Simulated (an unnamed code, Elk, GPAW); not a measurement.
CdS (P6_3mc):

```
Cd S
1.0
     4.15000    0.00000    0.00000
    -2.07500    3.59401    0.00000
     0.00000    0.00000    6.73700
Cd S
2 2
Direct
  0.66667 0.33333 0.50000
  0.33333 0.66667 0.00000
  0.66667 0.33333 0.87500
  0.33333 0.66667 0.37500
```

Problem. How large are the leading components of χ(2) far below the gap, by density functional theory with LDA and PBE, without spin-orbit coupling?

Solution. By program:

```
component  Elk, PBE, without local fields, mesh 9×9×5 (pm/V)  GPAW, LDA, without local fields, mesh 6×6×4 (pm/V)  unnamed, PBE, with local fields (pm/V)
      xxz                                               29.9                                                34.5                                   19.0
      yyz                                                  -                                                   -                                   19.0
      zxx                                               24.9                                                34.5                                      -
      zzz                                               42.9                                                69.7                                   33.8
```

Sizes are given without sign; a dash marks a component that a run didn't give. The space group P6_3mc has no centre of inversion. The columns differ in physics, since local fields as a rule lower χ(2), and sums over mesh points converge slowly, so differences of tens of per cent are common.

Measured cost of this study's runs, whether or not they are used above (CdS, 4 atoms), on shared hosts:

| program | run | level | k-mesh | cutoff | hardware | wall time |
| --- | --- | --- | --- | --- | --- | --- |
| unnamed code | SCF and bands | PBE | 6×6×4 | 420 eV | 4 threads of Arm Neoverse N1 | 7.7 s |
| unnamed code | dielectric response | PBE | 6×6×4 | 420 eV | 4 threads of Arm Neoverse N1 | 12 min |

Each time is that of one step. Some steps read the files of earlier runs, which need not all be listed here.

[Logs are printed without paths, hosts, clocks, repeated set-up lines and the standing remarks that a program may print on its own settings, such as how far it seeks lower states.]
